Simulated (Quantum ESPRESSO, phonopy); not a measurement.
## Li: energy less the reference against volume, fitted and tested on a withheld row

System: Li, 1 Li in the cell, space group Im-3m. From the study “Li (Im-3m): phonons against volume”.

Method: DFT PBE, scalar-relativistic, plane waves, GBRV ultrasoft pseudopotentials (Quantum ESPRESSO 7.5). Settings shared by all rows: cutoff 45 Ry. Imaginary modes appear at V/V0 = 0.98, 1, 1.02, 1.04, 1.06 and 1.085, so too few stable volumes remain for a free-energy fit. The supercell is small, so only a few wavevectors are exact. In a metal soft modes also hang on the k-mesh and the smearing, which were not converged here.

Computed values, one withheld:

```csv
volume (Å³/atom),energy less the reference (meV/atom)
19.873,?
20.279,0.000
20.684,0.364
21.09,1.373
21.495,2.976
22.002,5.738
```

Q: What energy less the reference should the row at volume = 19.873 Å³/atom hold? Fit a suitable law to the other rows.

**Law.** Energy against volume follows the Birch–Murnaghan form, which is a polynomial in the Eulerian strain: second order (which fixes B′ at 4), a parabola in t = (V/21.09)^(−2/3) − 1. In symbols, E = c0 + c1 t + c2 t², with energy less the reference in meV/atom.

**Fit.** Least squares on 5 rows gives c0 = 1.37412, c1 = -102.988 and c2 = 1932.42.

```csv
volume (Å³/atom),t,computed,fit,computed − fit
20.279,0.026487,0.000,0.0020,-0.0020
20.684,0.013043,0.364,0.3596,0.0044
21.09,0,1.373,1.3741,-0.0011
21.495,-0.012601,2.976,2.9787,-0.0027
22.002,-0.027828,5.738,5.7366,0.0014
```

The slope vanishes at t = 0.02665, so the minimum lies at V = 21.09 × (1 + t)^(−3/2) = 20.27 Å³/atom. There B = V d²E/dV² = (4/9)(1 + t)² (d²E/dt²) / V = 14.3 GPa.

**Prediction.** At volume = 19.873 Å³/atom, t = 0.04042, so the law predicts 0.3685 meV/atom. The computed value is 0.339 meV/atom, 0.0295 below the prediction. The row lies beyond the fitted rows, so this is an extrapolation. The miss is 11 times the rms residual of the fit, 0.0026.

Wall times in the study that this comes from, which may hold more runs than are used here (Quantum ESPRESSO's pw.x, PBE, Li, cutoff 45 Ry), all on 8 MPI ranks of Arm Neoverse V2, shared host:

| run | atoms | k-mesh | supercell | runs | wall time |
| --- | --- | --- | --- | --- | --- |
| SCF | 1 | 8×8×8 | – | 1 | 1 s |
| cell relaxation | 1 | 14×14×14 | – | 1 | 6.9 s |
| SCF | 1 | 16×16×16 | – | 6 | 2.1 to 2.4 s each |
| SCF | 27 in the unit cell | 5×5×5 | 3×3×3 | 2 | 2.4 to 2.6 min each |
| SCF | 27 in the unit cell | 4×4×4 | 3×3×3 | 4 | 1.8 to 1.9 min each |

[Logs are printed without paths, hosts, clocks, repeated set-up lines and the standing remarks that a program may print on its own settings, such as how far it seeks lower states.]

[Hosts, paths, dates, database ids (printed as entryN), source tags and the programs' standing remarks are cut or masked in the printed files.]

[A step with changed settings may run another functional than the one named; its input shows which.]
